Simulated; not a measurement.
## In_i (6-fold void) in In2O3 (R-3c), charge +2

Wanted: the geometry of In_i (6-fold void) at charge +2 in In2O3 (R-3c), and the states that it brings. We take a cell of 80 host atoms with 1 In put in.

Method: plane-wave PAW DFT, r2SCAN; relaxation and single points of a defect supercell at fixed charge in a uniform background.

**1. Set-up**

The cell holds 81 atoms: 33 In and 48 O. Cell: a = 11.607 Å, b = 11.607 Å, c = 11.607 Å, α = 56.7°, β = 56.7°, γ = 56.7°. It derives from In2O3 (space group R-3c). Nearest the centre at fractional (0.267, 0.221, 0.262): In81 at 0.00 Å, O8 at 2.10 Å, O7 at 2.10 Å, In1 at 2.10 Å, In3 at 2.10 Å, O6 at 2.31 Å, O10 at 2.31 Å, O9 at 2.50 Å. The cell carries charge +2.

Screening for the image-charge correction: ε∞ = (5.22, 5.22, 4.98), ε0 = (12.14, 12.14, 15.15), computed on the host (DFPT, PBEsol, on the r2SCAN cell), and a cell off the functional's own equilibrium shifts the ionic part.

The cell's shortest repeat is 11.0 Å.

Spin is on, and the cell's moment is fixed at 1 μB.

**2. Relaxing the atoms, r2SCAN**

Each atom starts 0.05 Å or so off its site in a random direction. Forces are taken at one point at (¼, ¼, ¼). The cell holds 2 electrons fewer than the neutral one, with a uniform background that keeps it neutral on the whole. The electron count is odd, so at least one spin is unpaired; this run locks the moment at 1 μB.

Contents of qp2_M1.relax/input.yaml:

```yaml
crystal:
  lattice:
    - [5.50869548, 3.18044685, 9.70899349]
    - [-5.50869548, 3.18044685, 9.70899349]
    - [0.0, -6.36089361, 9.70899352]
  atoms:
    - { symbol: In, position: [0.32146711, 0.32146711, 0.32146711] }
    - { symbol: In, position: [0.42853289, 0.42853289, 0.42853289] }
    - { symbol: In, position: [0.17853289, 0.17853289, 0.17853289] }
    - { symbol: In, position: [0.07146711, 0.07146711, 0.07146711] }
    - { symbol: O, position: [0.02329444, 0.375, 0.22670556] }
    - { symbol: O, position: [0.375, 0.22670556, 0.02329444] }
    - { symbol: O, position: [0.22670556, 0.02329444, 0.375] }
    - { symbol: O, position: [0.47670556, 0.125, 0.27329444] }
    - { symbol: O, position: [0.27329444, 0.47670556, 0.125] }
    - { symbol: O, position: [0.125, 0.27329444, 0.47670556] }
    - { symbol: In, position: [0.32146711, 0.32146711, 0.82146711] }
    - { symbol: In, position: [0.42853289, 0.42853289, 0.92853289] }
    - { symbol: In, position: [0.17853289, 0.17853289, 0.67853289] }
    - { symbol: In, position: [0.07146711, 0.07146711, 0.57146711] }
    - { symbol: O, position: [0.02329444, 0.375, 0.72670556] }
    - { symbol: O, position: [0.375, 0.22670556, 0.52329444] }
    - { symbol: O, position: [0.22670556, 0.02329444, 0.875] }
    - { symbol: O, position: [0.47670556, 0.125, 0.77329444] }
    - { symbol: O, position: [0.27329444, 0.47670556, 0.625] }
    - { symbol: O, position: [0.125, 0.27329444, 0.97670556] }
    - { symbol: In, position: [0.32146711, 0.82146711, 0.32146711] }
    - { symbol: In, position: [0.42853289, 0.92853289, 0.42853289] }
    - { symbol: In, position: [0.17853289, 0.67853289, 0.17853289] }
    - { symbol: In, position: [0.07146711, 0.57146711, 0.07146711] }
    - { symbol: O, position: [0.02329444, 0.875, 0.22670556] }
    - { symbol: O, position: [0.375, 0.72670556, 0.02329444] }
    - { symbol: O, position: [0.22670556, 0.52329444, 0.375] }
    - { symbol: O, position: [0.47670556, 0.625, 0.27329444] }
    - { symbol: O, position: [0.27329444, 0.97670556, 0.125] }
    - { symbol: O, position: [0.125, 0.77329444, 0.47670556] }
    - { symbol: In, position: [0.32146711, 0.82146711, 0.82146711] }
    - { symbol: In, position: [0.42853289, 0.92853289, 0.92853289] }
    - { symbol: In, position: [0.17853289, 0.67853289, 0.67853289] }
    - { symbol: In, position: [0.07146711, 0.57146711, 0.57146711] }
    - { symbol: O, position: [0.02329444, 0.875, 0.72670556] }
    - { symbol: O, position: [0.375, 0.72670556, 0.52329444] }
    - { symbol: O, position: [0.22670556, 0.52329444, 0.875] }
    - { symbol: O, position: [0.47670556, 0.625, 0.77329444] }
    - { symbol: O, position: [0.27329444, 0.97670556, 0.625] }
    - { symbol: O, position: [0.125, 0.77329444, 0.97670556] }
    - { symbol: In, position: [0.82146711, 0.32146711, 0.32146711] }
    - { symbol: In, position: [0.92853289, 0.42853289, 0.42853289] }
    - { symbol: In, position: [0.67853289, 0.17853289, 0.17853289] }
    - { symbol: In, position: [0.57146711, 0.07146711, 0.07146711] }
    - { symbol: O, position: [0.52329444, 0.375, 0.22670556] }
    - { symbol: O, position: [0.875, 0.22670556, 0.02329444] }
    - { symbol: O, position: [0.72670556, 0.02329444, 0.375] }
    - { symbol: O, position: [0.97670556, 0.125, 0.27329444] }
    - { symbol: O, position: [0.77329444, 0.47670556, 0.125] }
    - { symbol: O, position: [0.625, 0.27329444, 0.47670556] }
    - { symbol: In, position: [0.82146711, 0.32146711, 0.82146711] }
    - { symbol: In, position: [0.92853289, 0.42853289, 0.92853289] }
    - { symbol: In, position: [0.67853289, 0.17853289, 0.67853289] }
    - { symbol: In, position: [0.57146711, 0.07146711, 0.57146711] }
    - { symbol: O, position: [0.52329444, 0.375, 0.72670556] }
    - { symbol: O, position: [0.875, 0.22670556, 0.52329444] }
    - { symbol: O, position: [0.72670556, 0.02329444, 0.875] }
    - { symbol: O, position: [0.97670556, 0.125, 0.77329444] }
    - { symbol: O, position: [0.77329444, 0.47670556, 0.625] }
    - { symbol: O, position: [0.625, 0.27329444, 0.97670556] }
    - { symbol: In, position: [0.82146711, 0.82146711, 0.32146711] }
    - { symbol: In, position: [0.92853289, 0.92853289, 0.42853289] }
    - { symbol: In, position: [0.67853289, 0.67853289, 0.17853289] }
    - { symbol: In, position: [0.57146711, 0.57146711, 0.07146711] }
    - { symbol: O, position: [0.52329444, 0.875, 0.22670556] }
    - { symbol: O, position: [0.875, 0.72670556, 0.02329444] }
    - { symbol: O, position: [0.72670556, 0.52329444, 0.375] }
    - { symbol: O, position: [0.97670556, 0.625, 0.27329444] }
    - { symbol: O, position: [0.77329444, 0.97670556, 0.125] }
    - { symbol: O, position: [0.625, 0.77329444, 0.47670556] }
    - { symbol: In, position: [0.82146711, 0.82146711, 0.82146711] }
    - { symbol: In, position: [0.92853289, 0.92853289, 0.92853289] }
    - { symbol: In, position: [0.67853289, 0.67853289, 0.67853289] }
    - { symbol: In, position: [0.57146711, 0.57146711, 0.57146711] }
    - { symbol: O, position: [0.52329444, 0.875, 0.72670556] }
    - { symbol: O, position: [0.875, 0.72670556, 0.52329444] }
    - { symbol: O, position: [0.72670556, 0.52329444, 0.875] }
    - { symbol: O, position: [0.97670556, 0.625, 0.77329444] }
    - { symbol: O, position: [0.77329444, 0.97670556, 0.625] }
    - { symbol: O, position: [0.625, 0.77329444, 0.97670556] }
    - { symbol: In, position: [0.266581, 0.22134, 0.262079] }
  host:
    repeats: [2, 2, 2]
    atoms:
      - { symbol: In, position: [0.64293421, 0.64293421, 0.64293421] }
      - { symbol: In, position: [0.85706579, 0.85706579, 0.85706579] }
      # ... 8 more atoms of the perfect host
total_charge: 2
basis:
  ecutwfc: 500
  xc_grid: 2
hamiltonian:
  xc: r2scan
  pseudopotentials: { kind: paw, paw: { folder: soft_1 } }
kpoints:
  mp_grid: { grid: [1, 1, 1], shift: [0.25, 0.25, 0.25] }
magnetization:
  spin_polarized: true
  initial_magnetization: 1
  spin_locking: { lock_magnetization: hard }
scf:
  occupations: { method: fixed }
  max_iter: 80
output:
  forces: true
  charged_corrections:
    epsilon: [5.22, 5.22, 4.98]
    static_epsilon: [12.14, 12.14, 15.15]
    defect_position: [0.266581, 0.22134, 0.262079]
relax:
  f_tol: 0.02
  max_steps: 80
  random_displacement: { amplitude: 0.05, seed: 6784 }
checkpoint:
  write: "../qp2_M1.relax.run"
  compress: false
  write_wavefunctions: true
  write_every: 100000
```

Command:

```sh
$ dft run input.yaml --threads 8 --pin off --max-ram 15073MiB --backend cpu --events-out ev --progress --plain --runs-dir out
```

Numbers of over 12 decimals in the logs are rounded to 6 here.

The log of the run:

```text
[... repeated set-up lines and file paths are left out, and long positions are rounded to six places ...]
Warning: This run holds its total moment fixed (magnetization.spin_locking.lock_magnetization: hard) and mixes its density by anderson or broyden (scf.mixing.algorithm, typed or taken by auto). [...]
Engine: dft, aarch64-unknown-linux-gnu
Pseudopotentials: kind: paw
Pseudopotential: In, paw, valence charge 13, recommended cutoff 500 eV (meta_gga), soft_1/In.paw
Pseudopotential: O, paw, valence charge 6, recommended cutoff 500 eV (meta_gga), soft_1/O.paw
Functional definition: r2SCAN
  parameter k0 = 0.174
  parameter k1 = 0.065
  parameter a1 = 4.9479
  exchange = r2scan_x(k0 = k0, k1 = k1, a1 = a1)
  correlation = r2scan_c
Crystal: 81 atoms, lattice volume = 1020.616 Å³
Basis set: ecut = 500 eV, 25859 PW (Γ), exchange–correlation on 180×180×180 points (8 copies of the dense FFT grid, shifted against one another)
Bands: 439, of which v1, the nominal top of the filled ones, is band 358 counted from 1 (357 counted from 0)
Symmetry: 1 space group operations
k-points: 1
Non-local potential: In, projectors of the file, l = 0: 2, l = 1: 2, l = 2: 2, l = 3: 1
Non-local potential: O, projectors of the file, l = 0: 2, l = 1: 2, l = 2: 1
PAW form: soft (Blöchl's): semilocal exchange-correlation on the pseudo side does not see the compensation charge
PAW frozen core: In, regenerated for the run's functional (the file was generated under x = pbe(κ = 0.804, μ = 0.219515), c = pbe(β = 0.066725))
PAW frozen core: O, regenerated for the run's functional (the file was generated under x = pbe(κ = 0.804, μ = 0.219515), c = pbe(β = 0.066725))
PAW one-centre angular grid: In, 590 points (default); XC on 160 Gauss nodes
PAW one-centre angular grid: O, 302 points (default); XC on 160 Gauss nodes
Initial density: superposition of atomic densities (chi_scale 0.1, normalization cell, long waves kept (reshape's long-wave potential 0.39 eV rms))
Starting moments: Σ|m| = 1 μB on 81 of 81 sites
Initial wavefunctions: pseudopotential atomic-orbital guess
Functional: x = r2scan, c = r2scan; τ floored in thin density (d = 2e-4 eV/Å³)
SCF iter   1: F=—  HF=-212524.151540 eV  |F-HF|=—  |Δ(HF+E_count)|=         —  Δρ=3.94e-2 (↑3.86e-2 ↓3.94e-2)  dr2=4.71e1  dr2_τ=9.61e-1  dr2_m=6.39e-2  M=1.000 μB ∫|m|=1.014 μB  β_m=1.20  ethr=3.10e-3  ⟨swp⟩=5.0  Hψ=3308  notcnv=0  defer=158
preconditioner: auto → Resta (q_TF=auto, 2.571 Å⁻¹)  ε∞=4.0  [insulator: Δε(μ)=0.933 eV  Ē_g=17.909 eV  n_scr=294 (ndim 8)  ℏωp=31.1 eV  f_vac=0.000  ε∞_Penn≈4.0]
spin=Collinear: Resta preconditioning applied to the charge; magnetization (m = ρ↑ − ρ↓) channel mixes plain (no charge-response kernel on spin).
SCF iter   2: F=—  HF=-212519.010577 eV  |F-HF|=—  |Δ(HF+E_count)|=    5.14e0  Δρ=2.70e-2 (↑2.70e-2 ↓2.70e-2)  dr2=2.22e1  dr2_τ=1.20e-1  dr2_m=8.04e-4  M=1.000 μB ∫|m|=1.086 μB  β_m=1.20  ethr=3.10e-3  ⟨swp⟩=3.0  Hψ=1671  notcnv=0  defer=158  κ⁻¹=1.0e0(r=1)
SCF iter   3: F=—  HF=-212515.839473 eV  |F-HF|=—  |Δ(HF+E_count)|=    3.17e0  Δρ=9.19e-3 (↑9.08e-3 ↓9.19e-3)  dr2=2.21e0  dr2_τ=3.14e-2  dr2_m=1.93e-3  M=1.000 μB ∫|m|=1.120 μB  β_m=1.20  ethr=3.10e-3  ⟨swp⟩=2.5  Hψ=1350  notcnv=0  defer=158  κ⁻¹=7.4e-2(r=2)
SCF iter   4: F=—  HF=-212515.598645 eV  |F-HF|=—  |Δ(HF+E_count)|=   2.41e-1  Δρ=4.53e-3 (↑4.53e-3 ↓4.51e-3)  dr2=4.51e-1  dr2_τ=9.72e-3  dr2_m=3.23e-4  M=1.000 μB ∫|m|=1.108 μB  β_m=1.20  ethr=3.09e-4  ⟨swp⟩=3.0  Hψ=1666  notcnv=0  defer=159  κ⁻¹=6.1e-3(r=3)
SCF iter   5: F=—  HF=-212515.690286 eV  |F-HF|=—  |Δ(HF+E_count)|=   9.16e-2  Δρ=1.30e-3 (↑1.30e-3 ↓1.20e-3)  dr2=5.38e-2  dr2_τ=5.50e-4  dr2_m=8.67e-4  M=1.000 μB ∫|m|=1.100 μB  β_m=1.20  ethr=6.31e-5  ⟨swp⟩=2.5  Hψ=1348  notcnv=0  defer=159  κ⁻¹=7.0e-4(r=4)
SCF iter   6: F=—  HF=-212515.710227 eV  |F-HF|=—  |Δ(HF+E_count)|=   1.99e-2  Δρ=8.07e-4 (↑7.29e-4 ↓8.07e-4)  dr2=1.54e-2  dr2_τ=1.81e-4  dr2_m=1.86e-4  M=1.000 μB ∫|m|=1.107 μB  β_m=1.20  ethr=7.53e-6  ⟨swp⟩=2.0  Hψ=1443  notcnv=0  defer=159  κ⁻¹=4.5e-4(r=5)
SCF iter   7: F=—  HF=-212515.711736 eV  |F-HF|=—  |Δ(HF+E_count)|=   1.51e-3  Δρ=3.40e-4 (↑3.40e-4 ↓3.38e-4)  dr2=3.15e-3  dr2_τ=4.47e-5  dr2_m=3.61e-5  M=1.000 μB ∫|m|=1.107 μB  β_m=1.20  ethr=2.15e-6  ⟨swp⟩=3.0  Hψ=1439  notcnv=0  defer=159  κ⁻¹=7.5e-5(r=6)
SCF iter   8: F=—  HF=-212515.712792 eV  |F-HF|=—  |Δ(HF+E_count)|=   1.06e-3  Δρ=1.42e-4 (↑1.42e-4 ↓1.37e-4)  dr2=6.51e-4  dr2_τ=1.07e-5  dr2_m=5.26e-6  M=1.000 μB ∫|m|=1.105 μB  β_m=1.20  ethr=4.41e-7  ⟨swp⟩=2.0  Hψ=1374  notcnv=0  defer=155  κ⁻¹=1.6e-5(r=7)
SCF iter   9: F=—  HF=-212515.713111 eV  |F-HF|=—  |Δ(HF+E_count)|=   3.19e-4  Δρ=5.32e-5 (↑5.07e-5 ↓5.32e-5)  dr2=7.92e-5  dr2_τ=1.53e-6  dr2_m=6.15e-7  M=1.000 μB ∫|m|=1.105 μB  β_m=1.20  ethr=9.10e-8  ⟨swp⟩=2.0  Hψ=1361  notcnv=0  defer=159  κ⁻¹=2.8e-6(r=8)
SCF iter  10: F=—  HF=-212515.713181 eV  |F-HF|=—  |Δ(HF+E_count)|=   6.97e-5  Δρ=3.12e-5 (↑3.12e-5 ↓3.05e-5)  dr2=2.14e-5  dr2_τ=5.83e-7  dr2_m=6.31e-8  M=1.000 μB ∫|m|=1.105 μB  β_m=1.20  ethr=1.11e-8  ⟨swp⟩=2.0  Hψ=1324  notcnv=0  defer=159  κ⁻¹=6.2e-7(r=8)
SCF iter  11: F=-212515.713162 eV  HF=-212515.713162 eV  |F-HF|=6.91e-8  |Δ(HF+E_count)|=   1.85e-5  Δρ=1.24e-5 (↑1.24e-5 ↓1.23e-5)  dr2=3.98e-6  dr2_τ=7.38e-8  dr2_m=4.77e-8  M=1.000 μB ∫|m|=1.105 μB  ethr=1.40e-9  ⟨swp⟩=3.5  Hψ=2461  notcnv=0
SCF 1 converged in 11 iterations: F = -212515.713162 eV  dr2 = 3.98e-6
  greatest PAW one-centre occupation: 0.990 electrons in one spin orbital (limit 2), on the In atom at site 2 (counted from 0), in its partial waves of l = 2
relax step   1: F+E_penalty+E_count = -212515.71316224 eV  Δ(F+E_penalty+E_count) = +0.000e0 eV  max|allowed force component| = 1.725e1 eV/Å  Δτ_max = 0.0000 Å  (11 SCF iters, dr2 threshold 1.00e-5 eV, accepted)
[... the SCF cycles and remarks between the steps are left out from here to the last step ...]
relax step   2: F+E_penalty+E_count = -212520.92467597 eV  Δ(F+E_penalty+E_count) = -5.212e0 eV  max|allowed force component| = 6.937e0 eV/Å  Δτ_max = 0.1960 Å  (8 SCF iters, dr2 threshold 1.00e-4 eV, accepted)
relax step   3: F+E_penalty+E_count = -212524.12567020 eV  Δ(F+E_penalty+E_count) = -3.201e0 eV  max|allowed force component| = 1.547e0 eV/Å  Δτ_max = 0.1949 Å  (10 SCF iters, dr2 threshold 1.00e-4 eV, accepted)
relax step   4: F+E_penalty+E_count = -212525.16065933 eV  Δ(F+E_penalty+E_count) = -1.035e0 eV  max|allowed force component| = 9.047e-2 eV/Å  Δτ_max = 0.2000 Å  (10 SCF iters, dr2 threshold 1.00e-4 eV, accepted)
relax step   5: F+E_penalty+E_count = -212525.16907672 eV  Δ(F+E_penalty+E_count) = -8.417e-3 eV  max|allowed force component| = 1.282e-2 eV/Å  Δτ_max = 0.0198 Å  (9 SCF iters, dr2 threshold 5.12e-7 eV, accepted)
iter 1 solved again at ethr=5.75e-12 eV; its pass at ethr=3.10e-3 eV (dr2=4.11e-8 eV) is discarded
SCF iter   1: F=—  HF=-212525.169077 eV  |F-HF|=—  |Δ(HF+E_count)|=         —  Δρ=1.23e-6 (↑1.23e-6 ↓1.23e-6)  dr2=4.22e-8  dr2_τ=7.07e-10  dr2_m=3.94e-10  M=1.000 μB ∫|m|=1.084 μB  β_m=1.20  ethr=5.75e-12  ⟨swp⟩=1.0  Hψ=2212  notcnv=0  defer=149
SCF iter   2: F=-212525.169077 eV  HF=-212525.169077 eV  |F-HF|=9.20e-9  |Δ(HF+E_count)|=   3.55e-9  Δρ=8.98e-7 (↑8.98e-7 ↓8.98e-7)  dr2=2.45e-8  dr2_τ=3.73e-10  dr2_m=1.35e-11  M=1.000 μB ∫|m|=1.084 μB  ethr=5.75e-12  ⟨swp⟩=2.0  Hψ=1601  notcnv=0
SCF 6 converged in 2 iterations: F = -212525.169077 eV  dr2 = 2.45e-8
relax step   6: F+E_penalty+E_count = -212525.16907673 eV  Δ(F+E_penalty+E_count) = -2.648e-9 eV  max|allowed force component| = 1.281e-2 eV/Å  Δτ_max = 0.0000 Å  (2 SCF iters, accepted)
NSCF: frozen V_eff on 1 k-points
the band table was solved once a step of the walk had ended and its energy, with any forces and stress, was formed, with the checks that follow a solve (3410 applications of the Hamiltonian). They found nothing against the state; [...]
iter 1 solved again at ethr=3.36e-12 eV; its pass at ethr=3.10e-3 eV (dr2=2.40e-8 eV) is discarded
SCF iter   1: F=—  HF=-212525.169077 eV  |F-HF|=—  |Δ(HF+E_count)|=         —  Δρ=8.97e-7 (↑8.97e-7 ↓8.97e-7)  dr2=2.44e-8  dr2_τ=3.74e-10  dr2_m=1.32e-11  M=1.000 μB ∫|m|=1.084 μB  β_m=1.20  ethr=3.36e-12  ⟨swp⟩=3.0  Hψ=3206  notcnv=0
SCF iter   2: F=-212525.169077 eV  HF=-212525.169077 eV  |F-HF|=6.84e-9  |Δ(HF+E_count)|=   4.19e-9  Δρ=6.87e-7 (↑6.86e-7 ↓6.87e-7)  dr2=1.52e-8  dr2_τ=2.13e-10  dr2_m=6.12e-13  M=1.000 μB ∫|m|=1.084 μB  ethr=3.36e-12  ⟨swp⟩=2.0  Hψ=1601  notcnv=0
SCF 7 converged in 2 iterations: F = -212525.169077 eV  dr2 = 1.52e-8
NSCF: frozen V_eff on 1 k-points
the band table was solved once a step of the walk had ended and its energy, with any forces and stress, was formed, with the checks that follow a solve (2414 applications of the Hamiltonian). They found nothing against the state; [...]
SCF converged after 2 iterations
Stability not checked: this state was not tested for a lower state beside it, because the mixer in use, unlike msr1, does not test its closes by its own steps (another_mixer; see scf.mixing.algorithm and scf.lower_state_search)
Magnetization: 1.0000 μB (358.0000 up, 357.0000 down)
Absolute magnetization: 1.0545 μB (∫|ρ↑−ρ↓|, with the PAW one-centre terms)
Spin contamination: 0.0001 ħ² per cell (⟨S²⟩ above its minimum at these occupations)
Per-site moments (μB) at R_I (Å): [(0.00343278, 0.862771), (0.0039589, 0.856131), (0.00343203, 0.862754), [... 78 left out ...]
Free energy (F): -212525.169077 eV
Harris-Foulkes:  -212525.169077 eV  (|F-HF|=6.84e-9)
Internal energy: -212525.169077 eV  (E = F + TS)
E sigma→0 (E₀):  -212525.169077 eV
Fermi energy:    10.902422 (↑ 10.902422, ↓ 8.836291) eV
--- Per-component energies (eV) ---
  E_band       = -25.190866
  E_kinetic    = 15419.501533
  E_local      = -45501.382571  (includes V_loc(G=0)·N_el)
  E_nonlocal   = 13384.031304
  E_hartree    = 17975.608439
  E_xc         = -7685.393615
  E_vxc        = -7928.082295  (∫ρ·V_xc dr)
  E_paw        = -147849.501054  (= ΣΔE_a)
  E_vpaw       = -11861.123416  (= ΣTr[D̂ρ^β])
  E_aug_tail   = 0.009125  (compensation charges beyond the density's cutoff)
  E_vtau       = 510.640064  (kinetic-family band-sum trace: ∫τ·v_τ [+ j·A + Jᵃ·Aᵃ] dr)
  E_ewald      = -58298.372201
  E_core_change = 30.329962  (= ΣΔE_core)
  E_smearing   = -0.000000  (= −TS)
  E_closure    = 0.000000  (closes the sum)
  E_deformation_potential = 36.178802  (in the stress; not in F)
  Σ components = -212525.169077   (vs F -212525.169077, Δ=0.00e0)
--- Forces (eV/Å), atoms counted from 1 ---
  atom   1  In    -0.00174026     0.00055018    -0.00396406
  atom   2  In    -0.00017534     0.00041214     0.00402981
  atom   3  In    -0.00164614     0.00206968     0.00491312
  [... 1 atom left out ...]
  atom   5  O      0.01280826     0.00364444     0.00210711
  atom   6  O     -0.00364500    -0.01170149     0.00209915
  atom   7  O     -0.00809007     0.00865080     0.00322325
  atom   8  O     -0.01153045    -0.00251467    -0.00197608
  atom   9  O      0.00893070    -0.00992609    -0.00257694
  atom  10  O      0.00253366     0.01250981    -0.00226326
  [... 11 atoms left out ...]
  atom  22  In     0.00090975    -0.00498610    -0.00264924
  [... 58 atoms left out ...]
  atom  81  In     0.00072122     0.00055850     0.00032692
  max |Σ_I F_I| component: 1.90e-4 eV/Å
--- Charged-cell corrections in eV (Makov–Payne, q = +2.000 e, ε = [12.140, 12.140, 15.150]) ---
  F (periodic)     = -212525.169077  (uncorrected; the corrections below are reported, never added to it)
  E_corr1          = +0.631998  (monopole, q²α_M/2ε̄L, of the cell on which ε is isotropic)
  F Makov-Payne    = -212524.537078  (F + E_corr1; no measured alignment; for a localised charge, not one spread in a band: unchecked)
  no potential alignment in this run, which stands beside a crystal: run the host's input off dft write-host-input, and read the two finished runs by dft place-levels (neither reads a slab, a wire or a sheet, whose cell leaves a vacuum)
--- Band table (eV) ---
  k-point 0 ↑: bands = ["-9.8306", "-9.5315", "-9.4131", "-9.3646", [... 431 left out ...] "20.0717", "20.1731", "20.1732", "20.2993"]
  k-point 0 ↓: bands = ["-9.8134", "-9.5147", "-9.3977", "-9.3486", [... 431 left out ...] "20.1033", "20.2037", "20.2039", "20.3305"]
--- Relaxed structure (6 steps of the walk, 6 accepted, 0 SCFs on fresh bases) ---
  F+E_penalty+E_count = -212525.16907673 eV   max|allowed force component| = 1.281e-2 eV/Å
  atoms:
    - { symbol: In, position: [0.341875, 0.340326, 0.341215] }
    - { symbol: In, position: [0.440470, 0.438998, 0.439864] }
    - { symbol: In, position: [0.159652, 0.158127, 0.159062] }
    [... 1 atom left out ...]
    - { symbol: O, position: [0.042257, 0.362434, 0.217156] }
    - { symbol: O, position: [0.363864, 0.216306, 0.041671] }
    - { symbol: O, position: [0.217745, 0.040831, 0.363246] }
    - { symbol: O, position: [0.459178, 0.136145, 0.283089] }
    - { symbol: O, position: [0.283716, 0.457746, 0.136975] }
    - { symbol: O, position: [0.137601, 0.282237, 0.458580] }
    [... 11 atoms left out ...]
    - { symbol: In, position: [0.435735, 0.922061, 0.431876] }
    [... 58 atoms left out ...]
    - { symbol: In, position: [0.250712, 0.249304, 0.250112] }
```

The job ended after 4.9 min (8 threads of Arm Neoverse V2, shared host; peak memory 6.8 GiB).

Step by step:

```csv
step,energy less that of the first step (eV),largest force component (eV/Å)
1,0.0000,17.2501
2,-5.2115,6.9373
3,-8.4125,1.5471
4,-9.4475,0.0905
5,-9.4559,0.0128
6,-9.4559,0.0128
```

The atoms that moved most (Å, from the sites as typed, ahead of the random displacement, the mean shift of all atoms taken out):

```csv
atom,dx,dy,dz,length
In3,0.003,-0.002,-0.572,0.572
In1,0.004,-0.001,0.572,0.572
In4,0.003,-0.001,-0.326,0.326
In2,0.003,-0.002,0.326,0.326
In81,-0.246,0.114,0.000,0.272
O29,0.065,-0.108,-0.233,0.265
O45,0.126,-0.001,0.233,0.265
O20,0.065,0.105,-0.233,0.263
```

The largest force component ends at 0.0128 eV/Å, within the tolerance of 0.02 eV/Å. The energy fell by 9.46 eV, counted from the randomly displaced start.

Neighbours of In81 at the end:

```csv
atom,distance (Å)
O5,2.168
O10,2.168
O6,2.168
O9,2.168
O8,2.168
O7,2.168
In3,2.653
In1,2.653
```

[end of part 1 of 2]

[Logs are printed without paths, hosts, clocks, repeated set-up lines and the standing remarks that a program may print on its own settings, such as how far it seeks lower states.]

[Hosts, paths, dates, database ids (printed as entryN), source tags and the programs' standing remarks are cut or masked in the printed files.]

[A defect's name tells the site on which it was built; relaxed atoms can leave that site.]

[For some hosts the program warned that the k-mesh of the response run may be too coarse for force constants and the static dielectric constant; such warnings are not shown here.]
